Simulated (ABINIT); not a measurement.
# Beyond one shot: BaF2 (Frankdicksonite)

How far does self-consistency move the gap of BaF2 (Frankdicksonite)?

Program: ABINIT 10.8.3. Level of theory: LDA and many-body steps on it, plane waves. Results are calculated unless marked as measured.

This is a report of a sequence of runs, with most program output left out.

## Step 1: Starting point

It takes space group Fm-3m (No. 225, cubic). The conventional cell has a = 6.200 Å, b = 6.200 Å, c = 6.200 Å, α = 90.00°, β = 90.00°, γ = 90.00°. Nearest to Ba lie 8 F at 2.68 Å. F has 4 Ba at 2.68 Å nearest. Farther neighbours and most contacts between anions are not listed.

The cell and positions come from the Crystallography Open Database and are kept as given unless a step says otherwise. Spin-orbit coupling is left out unless a step names it.

## Step 2: Empty states on the mesh, 4×4×4 mesh, 50 bands

This step: ABINIT 10.8.3; DFT, LDA, plane waves, norm-conserving pseudopotentials.

The sums over transitions need many empty states on a uniform mesh; this step solves for them.

The input, run.abi:

```
acell 3*1.0 Angstrom
rprim 
  0.000000000000 3.100050000000 3.100050000000
  3.100050000000 0.000000000000 3.100050000000
  3.100050000000 3.100050000000 0.000000000000
ntypat 2
znucl 56 9
natom 3
typat 1 2 2
xred 
  0.000000000000 0.000000000000 0.000000000000
  0.250000000000 0.250000000000 0.250000000000
  0.750000000000 0.750000000000 0.750000000000
pp_dirpath "pseudos"
pseudos "Ba.upf, F.upf"
ecut 36
ngkpt 4 4 4
nshiftk 1
shiftk 0 0 0
kptopt 1
chksymbreak 0
iscf -2
irdden 1
istwfk *1
nband 50
nbdbuf 4
tolwfr 1e-09
nstep 60
prtvol 0
indata_prefix "in"
outdata_prefix "out"
tmpdata_prefix "tmp"
```

The run is started by

```console
> OMP_NUM_THREADS=1 mpirun -n 4 abinit run.abi > log
```

The job ended after 8.5 s (4 MPI ranks of Arm Neoverse V2, shared host; peak memory 0.29 GiB).

Numbers from this step:

```yaml
gap: 6.433 eV
k_of_the_valence_top: -0.25, 0.25, 0
k_of_the_conduction_bottom: 0, 0, 0
least_direct_gap: 6.526 eV
k_points_computed: 8
lowest_point_of_the_top_converged_band_above_the_valence_top: 36.98 eV
```

On this mesh the gap is 6.433 eV.

The density comes from a self-consistent run that is not shown.

## Step 3: Screening, 4×4×4 mesh, 46 bands, screening to 87.1 eV

The RPA dielectric matrix is built and inverted for each q.

This step: RPA screening on LDA, plane waves, norm-conserving pseudopotentials.

run.abi, as its differences from that of step 2:

```diff
@@ -21,10 +21,11 @@
 chksymbreak 0
-iscf -2
-irdden 1
 istwfk *1
-nband 50
-nbdbuf 4
-tolwfr 1e-09
-nstep 60
-prtvol 0
+occopt 1
+irdwfk 1
+optdriver 3
+nband 46
+ecuteps 3.2
+inclvkb 2
+awtr 1
+symchi 1
 indata_prefix "in"
```

Run time: 9 s. Hardware: 4 MPI ranks; peak memory 0.69 GiB; 36 s of CPU time.

This step gave:

| Property | Result |
| --- | --- |
| ε∞ with local fields, on this mesh, along the program's q direction | 2.301 |
| the same without local fields | 2.544 |
| plasma frequency | 23.57 eV |
| plane waves in the screening matrix | 113 |

Local fields lower ε∞ by 10 %.

## Step 4: G0W0

The self-energy is evaluated for the states that the input lists, and the levels follow from it, in one-shot runs by the linearised quasiparticle equation.

This step: G0W0 on LDA, plane waves, norm-conserving pseudopotentials.

run.abi, as its differences from that of step 3:

```diff
@@ -24,8 +24,17 @@
 irdwfk 1
-optdriver 3
+optdriver 4
 nband 46
+gwcalctyp 0
+ecutsigx 36
+symsigma 1
+nkptgw 2
+kptgw 
+  -0.2500000000 0.2500000000 0.0000000000
+  0.0000000000 0.0000000000 0.0000000000
+bdgw 
+  11 14
+  10 15
 ecuteps 3.2
-inclvkb 2
-awtr 1
-symchi 1
+irdscr 1
+ppmodel 1
 indata_prefix "in"
```

Run time: 4 s. Hardware: 4 MPI ranks; peak memory 0.65 GiB.

Numbers from this step:

```yaml
g0w0_gap_on_the_points_computed: 9.768 eV
starting_gap_on_the_mesh: 6.433 eV
k_of_the_valence_top: -0.25, 0.25, 0
k_of_the_conduction_bottom: 0, 0, 0
z_at_the_valence_top: 0.795
z_at_the_conduction_bottom: 0.89
least_direct_g0w0_gap_on_the_computed_points: 9.886 eV
```

The gap on the mesh goes from 6.43 eV to 9.77 eV, a correction of +3.34 eV.

## Step 5: QSGW, cycle 1

This step: QSGW on LDA, plane waves, norm-conserving pseudopotentials.

run.abi, as its differences from that of step 4:

```diff
@@ -26,12 +26,24 @@
 nband 46
-gwcalctyp 0
+gwcalctyp 28
 ecutsigx 36
-symsigma 1
-nkptgw 2
+symsigma 0
+nkptgw 8
 kptgw 
+  0.0000000000 0.0000000000 0.0000000000
+  0.2500000000 0.0000000000 0.0000000000
+  0.5000000000 0.0000000000 0.0000000000
+  0.2500000000 0.2500000000 0.0000000000
+  0.5000000000 0.2500000000 0.0000000000
   -0.2500000000 0.2500000000 0.0000000000
-  0.0000000000 0.0000000000 0.0000000000
+  0.5000000000 0.5000000000 0.0000000000
+  -0.2500000000 0.5000000000 0.2500000000
 bdgw 
-  11 14
-  10 15
+  4 18
+  4 18
+  4 18
+  4 18
+  4 18
+  4 18
+  4 18
+  4 18
 ecuteps 3.2
@@ -39,2 +51,3 @@
 ppmodel 1
+rhoqpmix 0.3
 indata_prefix "in"
```

It took 63 s on 4 MPI ranks; peak memory 1.4 GiB.

Numbers from this step:

```yaml
quasiparticle_gap_on_the_mesh: 10.42 eV
gap_of_the_density_functional_on_the_mesh: 6.433 eV
k_of_the_valence_top: -0.25, 0.25, 0
k_of_the_conduction_bottom: 0, 0, 0
z_at_the_valence_top: 1
z_at_the_conduction_bottom: 1
least_direct_quasiparticle_gap_on_the_computed_points: 10.55 eV
```

Against G0W0 in ABINIT (4×4×4 mesh, 46 bands, screening to 87.1 eV, Godby-Needs plasmon pole), the gap moves by +0.654 eV.

## Step 6: Screening, 4×4×4 mesh, 46 bands, screening to 87.1 eV

This step: RPA screening on LDA, plane waves, norm-conserving pseudopotentials.

The input, run.abi:

```
acell 3*1.0 Angstrom
rprim 
  0.000000000000 3.100050000000 3.100050000000
  3.100050000000 0.000000000000 3.100050000000
  3.100050000000 3.100050000000 0.000000000000
ntypat 2
znucl 56 9
natom 3
typat 1 2 2
xred 
  0.000000000000 0.000000000000 0.000000000000
  0.250000000000 0.250000000000 0.250000000000
  0.750000000000 0.750000000000 0.750000000000
pp_dirpath "pseudos"
pseudos "Ba.upf, F.upf"
ecut 36
ngkpt 4 4 4
nshiftk 1
shiftk 0 0 0
kptopt 1
chksymbreak 0
istwfk *1
occopt 1
irdwfk 1
optdriver 3
nband 46
ecuteps 3.2
inclvkb 2
awtr 1
symchi 1
gwcalctyp 28
mbpt_sciss 4.250 eV
nqptdm 1
qptdm 
  0 0 0
indata_prefix "in"
outdata_prefix "out"
tmpdata_prefix "tmp"
```

Run time: 3.5 s. Hardware: 4 MPI ranks; peak memory 0.63 GiB.

Numbers from this step:

```
ε∞ with local fields, on this mesh, along the program's q direction : 1.999
the same without local fields                                       : 2.167
plasma frequency                                                    : 23.57 eV
plane waves in the screening matrix                                 : 113
```

This screening uses the functional's bands under a rigid shift, the mean opening of the cycle before.

## Step 7: Screening, 4×4×4 mesh, 46 bands, screening to 87.1 eV

This step: RPA screening on LDA from quasiparticle energies and orbitals, plane waves, norm-conserving pseudopotentials.

run.abi, as its differences from that of step 6:

```diff
@@ -30,7 +30,13 @@
 symchi 1
+irdqps 1
 gwcalctyp 28
-mbpt_sciss 4.250 eV
-nqptdm 1
+nqptdm 7
 qptdm 
-  0 0 0
+  0.2500000000 0.0000000000 0.0000000000
+  0.5000000000 0.0000000000 0.0000000000
+  0.2500000000 0.2500000000 0.0000000000
+  0.5000000000 0.2500000000 0.0000000000
+  -0.2500000000 0.2500000000 0.0000000000
+  0.5000000000 0.5000000000 0.0000000000
+  -0.2500000000 0.5000000000 0.2500000000
 indata_prefix "in"
```

The input, mrgscr.stdin:

```
2
merged
q0_SCR
out_SCR
1
```

The run is started by

```console
> OMP_NUM_THREADS=1 mpirun -n 4 abinit run.abi > log; mrgscr < mrgscr.stdin
```

Elapsed: 7.5 s, on 4 MPI ranks; peak memory 0.63 GiB; 30 s of CPU time.

This step gave:

| Item | Value |
| --- | --- |
| plasma frequency | 23.57 eV |
| plane waves in the screening matrix | 113 |

This screening reads the quasiparticle levels of the cycle before.

## Step 8: QSGW, cycle 2

The corrected levels of the last cycle go back in.

This step: QSGW on LDA, plane waves, norm-conserving pseudopotentials.

run.abi, as its differences from that of step 7:

```diff
@@ -24,12 +24,10 @@
 irdwfk 1
-optdriver 3
+optdriver 4
 nband 46
-ecuteps 3.2
-inclvkb 2
-awtr 1
-symchi 1
-irdqps 1
 gwcalctyp 28
-nqptdm 7
-qptdm 
+ecutsigx 36
+symsigma 0
+nkptgw 8
+kptgw 
+  0.0000000000 0.0000000000 0.0000000000
   0.2500000000 0.0000000000 0.0000000000
@@ -41,2 +39,16 @@
   -0.2500000000 0.5000000000 0.2500000000
+bdgw 
+  4 18
+  4 18
+  4 18
+  4 18
+  4 18
+  4 18
+  4 18
+  4 18
+ecuteps 3.2
+irdscr 1
+ppmodel 1
+irdqps 1
+rhoqpmix 0.3
 indata_prefix "in"
```

The run is started by

```console
> OMP_NUM_THREADS=1 mpirun -n 4 abinit run.abi > log
```

The job ended after 63 s (4 MPI ranks; peak memory 1.4 GiB; 4.2 min of CPU time).

Numbers from this step:

| Item | Value |
| --- | --- |
| quasiparticle gap on the mesh | 11.28 eV |
| gap of the density functional on the mesh | 6.433 eV |
| k of the valence top | -0.25, 0.25, 0 |
| k of the conduction bottom | 0, 0, 0 |
| least direct quasiparticle gap on the computed points | 11.41 eV |

Against the cycle before, the gap moves by +0.856 eV.

## Step 9: Screening, 4×4×4 mesh, 46 bands, screening to 87.1 eV

This step: RPA screening on LDA, plane waves, norm-conserving pseudopotentials.

The input, run.abi:

```
acell 3*1.0 Angstrom
rprim 
  0.000000000000 3.100050000000 3.100050000000
  3.100050000000 0.000000000000 3.100050000000
  3.100050000000 3.100050000000 0.000000000000
ntypat 2
znucl 56 9
natom 3
typat 1 2 2
xred 
  0.000000000000 0.000000000000 0.000000000000
  0.250000000000 0.250000000000 0.250000000000
  0.750000000000 0.750000000000 0.750000000000
pp_dirpath "pseudos"
pseudos "Ba.upf, F.upf"
ecut 36
ngkpt 4 4 4
nshiftk 1
shiftk 0 0 0
kptopt 1
chksymbreak 0
istwfk *1
occopt 1
irdwfk 1
optdriver 3
nband 46
ecuteps 3.2
inclvkb 2
awtr 1
symchi 1
gwcalctyp 28
mbpt_sciss 5.072 eV
nqptdm 1
qptdm 
  0 0 0
indata_prefix "in"
outdata_prefix "out"
tmpdata_prefix "tmp"
```

The job ended after 3.5 s (4 MPI ranks; peak memory 0.63 GiB).

This step gave:

| Property | Result |
| --- | --- |
| ε∞ with local fields, on this mesh, along the program's q direction | 1.958 |
| the same without local fields | 2.116 |
| plasma frequency | 23.57 eV |
| plane waves in the screening matrix | 113 |

This screening uses the functional's bands under a rigid shift, the mean opening of the cycle before.

## Step 10: Screening, 4×4×4 mesh, 46 bands, screening to 87.1 eV

This step: RPA screening on LDA from quasiparticle energies and orbitals, plane waves, norm-conserving pseudopotentials.

run.abi, as its differences from that of step 9:

```diff
@@ -30,7 +30,13 @@
 symchi 1
+irdqps 1
 gwcalctyp 28
-mbpt_sciss 5.072 eV
-nqptdm 1
+nqptdm 7
 qptdm 
-  0 0 0
+  0.2500000000 0.0000000000 0.0000000000
+  0.5000000000 0.0000000000 0.0000000000
+  0.2500000000 0.2500000000 0.0000000000
+  0.5000000000 0.2500000000 0.0000000000
+  -0.2500000000 0.2500000000 0.0000000000
+  0.5000000000 0.5000000000 0.0000000000
+  -0.2500000000 0.5000000000 0.2500000000
 indata_prefix "in"
```

mrgscr.stdin is that of step 7.

The run is started by

```console
> OMP_NUM_THREADS=1 mpirun -n 4 abinit run.abi > log; mrgscr < mrgscr.stdin
```

Wall time 7.5 s (4 MPI ranks); peak memory 0.63 GiB.

Numbers from this step:

```yaml
plasma_frequency: 23.57 eV
plane_waves_in_the_screening_matrix: 113
```

This screening reads the quasiparticle levels of the cycle before.

## Step 11: QSGW, cycle 3

This step: QSGW on LDA, plane waves, norm-conserving pseudopotentials.

run.abi, as its differences from that of step 10:

```diff
@@ -24,12 +24,10 @@
 irdwfk 1
-optdriver 3
+optdriver 4
 nband 46
-ecuteps 3.2
-inclvkb 2
-awtr 1
-symchi 1
-irdqps 1
 gwcalctyp 28
-nqptdm 7
-qptdm 
+ecutsigx 36
+symsigma 0
+nkptgw 8
+kptgw 
+  0.0000000000 0.0000000000 0.0000000000
   0.2500000000 0.0000000000 0.0000000000
@@ -41,2 +39,16 @@
   -0.2500000000 0.5000000000 0.2500000000
+bdgw 
+  4 18
+  4 18
+  4 18
+  4 18
+  4 18
+  4 18
+  4 18
+  4 18
+ecuteps 3.2
+irdscr 1
+ppmodel 1
+irdqps 1
+rhoqpmix 0.3
 indata_prefix "in"
```

The run is started by

```console
> OMP_NUM_THREADS=1 mpirun -n 4 abinit run.abi > log
```

Elapsed: 63 s, on 4 MPI ranks; peak memory 1.4 GiB; 4.2 min of CPU time.

This step gave:

- quasiparticle gap on the mesh: 11.40 eV
- gap of the density functional on the mesh: 6.433 eV
- k of the valence top: -0.25, 0.25, 0
- k of the conduction bottom: 0, 0, 0
- least direct quasiparticle gap on the computed points: 11.53 eV

Against the cycle before, the gap moves by +0.123 eV.

## Step 12: Screening, 4×4×4 mesh, 46 bands, screening to 87.1 eV

This step: RPA screening on LDA, plane waves, norm-conserving pseudopotentials.

The input, run.abi:

```
acell 3*1.0 Angstrom
rprim 
  0.000000000000 3.100050000000 3.100050000000
  3.100050000000 0.000000000000 3.100050000000
  3.100050000000 3.100050000000 0.000000000000
ntypat 2
znucl 56 9
natom 3
typat 1 2 2
xred 
  0.000000000000 0.000000000000 0.000000000000
  0.250000000000 0.250000000000 0.250000000000
  0.750000000000 0.750000000000 0.750000000000
pp_dirpath "pseudos"
pseudos "Ba.upf, F.upf"
ecut 36
ngkpt 4 4 4
nshiftk 1
shiftk 0 0 0
kptopt 1
chksymbreak 0
istwfk *1
occopt 1
irdwfk 1
optdriver 3
nband 46
ecuteps 3.2
inclvkb 2
awtr 1
symchi 1
gwcalctyp 28
mbpt_sciss 5.185 eV
nqptdm 1
qptdm 
  0 0 0
indata_prefix "in"
outdata_prefix "out"
tmpdata_prefix "tmp"
```

Run time: 3.6 s. Hardware: 4 MPI ranks; peak memory 0.63 GiB.

Numbers from this step:

| Item | Value |
| --- | --- |
| ε∞ with local fields, on this mesh, along the program's q direction | 1.952 |
| the same without local fields | 2.109 |
| plasma frequency | 23.57 eV |
| plane waves in the screening matrix | 113 |

This screening uses the functional's bands under a rigid shift, the mean opening of the cycle before.

## Step 13: Screening, 4×4×4 mesh, 46 bands, screening to 87.1 eV

This step: RPA screening on LDA from quasiparticle energies and orbitals, plane waves, norm-conserving pseudopotentials.

run.abi, as its differences from that of step 12:

```diff
@@ -30,7 +30,13 @@
 symchi 1
+irdqps 1
 gwcalctyp 28
-mbpt_sciss 5.185 eV
-nqptdm 1
+nqptdm 7
 qptdm 
-  0 0 0
+  0.2500000000 0.0000000000 0.0000000000
+  0.5000000000 0.0000000000 0.0000000000
+  0.2500000000 0.2500000000 0.0000000000
+  0.5000000000 0.2500000000 0.0000000000
+  -0.2500000000 0.2500000000 0.0000000000
+  0.5000000000 0.5000000000 0.0000000000
+  -0.2500000000 0.5000000000 0.2500000000
 indata_prefix "in"
```

mrgscr.stdin is that of step 10.

The run is started by

```console
> OMP_NUM_THREADS=1 mpirun -n 4 abinit run.abi > log; mrgscr < mrgscr.stdin
```

The job ended after 7.5 s (4 MPI ranks; peak memory 0.63 GiB).

This step gave:

```yaml
plasma_frequency: 23.57 eV
plane_waves_in_the_screening_matrix: 113
```

This screening reads the quasiparticle levels of the cycle before.

## Step 14: QSGW, cycle 4

This step: QSGW on LDA, plane waves, norm-conserving pseudopotentials.

run.abi, as its differences from that of step 13:

```diff
@@ -24,12 +24,10 @@
 irdwfk 1
-optdriver 3
+optdriver 4
 nband 46
-ecuteps 3.2
-inclvkb 2
-awtr 1
-symchi 1
-irdqps 1
 gwcalctyp 28
-nqptdm 7
-qptdm 
+ecutsigx 36
+symsigma 0
+nkptgw 8
+kptgw 
+  0.0000000000 0.0000000000 0.0000000000
   0.2500000000 0.0000000000 0.0000000000
@@ -41,2 +39,16 @@
   -0.2500000000 0.5000000000 0.2500000000
+bdgw 
+  4 18
+  4 18
+  4 18
+  4 18
+  4 18
+  4 18
+  4 18
+  4 18
+ecuteps 3.2
+irdscr 1
+ppmodel 1
+irdqps 1
+rhoqpmix 0.3
 indata_prefix "in"
```

The run is started by

```console
> OMP_NUM_THREADS=1 mpirun -n 4 abinit run.abi > log
```

The job ended after 63 s (4 MPI ranks; peak memory 1.4 GiB; 4.2 min of CPU time).

Numbers from this step:

| Quantity | Value |
| --- | --- |
| quasiparticle gap on the mesh | 11.33 eV |
| gap of the density functional on the mesh | 6.433 eV |
| k of the valence top | -0.25, 0.25, 0 |
| k of the conduction bottom | 0, 0, 0 |
| least direct quasiparticle gap on the computed points | 11.46 eV |

Against the cycle before, the gap moves by −0.074 eV.

## Step 15: Screening, 4×4×4 mesh, 46 bands, screening to 87.1 eV

This step: RPA screening on LDA, plane waves, norm-conserving pseudopotentials.

The input, run.abi:

```
acell 3*1.0 Angstrom
rprim 
  0.000000000000 3.100050000000 3.100050000000
  3.100050000000 0.000000000000 3.100050000000
  3.100050000000 3.100050000000 0.000000000000
ntypat 2
znucl 56 9
natom 3
typat 1 2 2
xred 
  0.000000000000 0.000000000000 0.000000000000
  0.250000000000 0.250000000000 0.250000000000
  0.750000000000 0.750000000000 0.750000000000
pp_dirpath "pseudos"
pseudos "Ba.upf, F.upf"
ecut 36
ngkpt 4 4 4
nshiftk 1
shiftk 0 0 0
kptopt 1
chksymbreak 0
istwfk *1
occopt 1
irdwfk 1
optdriver 3
nband 46
ecuteps 3.2
inclvkb 2
awtr 1
symchi 1
gwcalctyp 28
mbpt_sciss 5.110 eV
nqptdm 1
qptdm 
  0 0 0
indata_prefix "in"
outdata_prefix "out"
tmpdata_prefix "tmp"
```

It took 3.5 s on 4 MPI ranks; peak memory 0.63 GiB.

Numbers from this step:

* ε∞ with local fields, on this mesh, along the program's q direction: 1.956
* the same without local fields: 2.113
* plasma frequency: 23.57 eV
* plane waves in the screening matrix: 113

This screening uses the functional's bands under a rigid shift, the mean opening of the cycle before.

## Step 16: Screening, 4×4×4 mesh, 46 bands, screening to 87.1 eV

This step: RPA screening on LDA from quasiparticle energies and orbitals, plane waves, norm-conserving pseudopotentials.

run.abi, as its differences from that of step 15:

```diff
@@ -30,7 +30,13 @@
 symchi 1
+irdqps 1
 gwcalctyp 28
-mbpt_sciss 5.110 eV
-nqptdm 1
+nqptdm 7
 qptdm 
-  0 0 0
+  0.2500000000 0.0000000000 0.0000000000
+  0.5000000000 0.0000000000 0.0000000000
+  0.2500000000 0.2500000000 0.0000000000
+  0.5000000000 0.2500000000 0.0000000000
+  -0.2500000000 0.2500000000 0.0000000000
+  0.5000000000 0.5000000000 0.0000000000
+  -0.2500000000 0.5000000000 0.2500000000
 indata_prefix "in"
```

mrgscr.stdin is that of step 13.

The run is started by

```console
> OMP_NUM_THREADS=1 mpirun -n 4 abinit run.abi > log; mrgscr < mrgscr.stdin
```

The job ended after 7.6 s (4 MPI ranks; peak memory 0.63 GiB; 30 s of CPU time).

Numbers from this step:

| Property | Result |
| --- | --- |
| plasma frequency | 23.57 eV |
| plane waves in the screening matrix | 113 |

This screening reads the quasiparticle levels of the cycle before.

## Step 17: QSGW, cycle 5

This step: QSGW on LDA, plane waves, norm-conserving pseudopotentials.

run.abi, as its differences from that of step 16:

```diff
@@ -24,12 +24,10 @@
 irdwfk 1
-optdriver 3
+optdriver 4
 nband 46
-ecuteps 3.2
-inclvkb 2
-awtr 1
-symchi 1
-irdqps 1
 gwcalctyp 28
-nqptdm 7
-qptdm 
+ecutsigx 36
+symsigma 0
+nkptgw 8
+kptgw 
+  0.0000000000 0.0000000000 0.0000000000
   0.2500000000 0.0000000000 0.0000000000
@@ -41,2 +39,16 @@
   -0.2500000000 0.5000000000 0.2500000000
+bdgw 
+  4 18
+  4 18
+  4 18
+  4 18
+  4 18
+  4 18
+  4 18
+  4 18
+ecuteps 3.2
+irdscr 1
+ppmodel 1
+irdqps 1
+rhoqpmix 0.3
 indata_prefix "in"
```

The run is started by

```console
> OMP_NUM_THREADS=1 mpirun -n 4 abinit run.abi > log
```

The job ended after 63 s (4 MPI ranks; peak memory 1.4 GiB).

Numbers from this step:

| Quantity | Value |
| --- | --- |
| quasiparticle gap on the mesh | 11.23 eV |
| gap of the density functional on the mesh | 6.433 eV |
| k of the valence top | -0.25, 0.25, 0 |
| k of the conduction bottom | 0, 0, 0 |
| least direct quasiparticle gap on the computed points | 11.36 eV |

Against the cycle before, the gap moves by −0.098 eV.

## Step 18: Screening, 4×4×4 mesh, 46 bands, screening to 87.1 eV

This step: RPA screening on LDA, plane waves, norm-conserving pseudopotentials.

The input, run.abi:

```
acell 3*1.0 Angstrom
rprim 
  0.000000000000 3.100050000000 3.100050000000
  3.100050000000 0.000000000000 3.100050000000
  3.100050000000 3.100050000000 0.000000000000
ntypat 2
znucl 56 9
natom 3
typat 1 2 2
xred 
  0.000000000000 0.000000000000 0.000000000000
  0.250000000000 0.250000000000 0.250000000000
  0.750000000000 0.750000000000 0.750000000000
pp_dirpath "pseudos"
pseudos "Ba.upf, F.upf"
ecut 36
ngkpt 4 4 4
nshiftk 1
shiftk 0 0 0
kptopt 1
chksymbreak 0
istwfk *1
occopt 1
irdwfk 1
optdriver 3
nband 46
ecuteps 3.2
inclvkb 2
awtr 1
symchi 1
gwcalctyp 28
mbpt_sciss 5.014 eV
nqptdm 1
qptdm 
  0 0 0
indata_prefix "in"
outdata_prefix "out"
tmpdata_prefix "tmp"
```

Elapsed: 3.6 s, on 4 MPI ranks; peak memory 0.63 GiB; 14 s of CPU time.

This step gave:

* ε∞ with local fields, on this mesh, along the program's q direction: 1.960
* the same without local fields: 2.119
* plasma frequency: 23.57 eV
* plane waves in the screening matrix: 113

This screening uses the functional's bands under a rigid shift, the mean opening of the cycle before.

(Part 1 of 2 ends here.)

[Paths, hosts, dates, memory and timing lines, banners, echoed tables and standing remarks are left out of the program output.]

[Logs are printed without paths, hosts, clocks, repeated set-up lines and the standing remarks that a program may print on its own settings, such as how far it seeks lower states.]

[Runs of the session that timed out or met a known fault of the program may be left out.]

[Hosts, paths, dates, database ids (printed as entryN), source tags and the programs' standing remarks are cut or masked in the printed files.]

[G0W0 gaps are taken among the corrected bands and points alone; a level outside them can change the order at an edge.]

[Where the unnamed code stands beside ABINIT at settings called matched, ABINIT's density can come from a denser mesh and the files from another edition; pairs whose starting gaps differed by over 0.03 eV were left out, so agreement reads better than it is.]
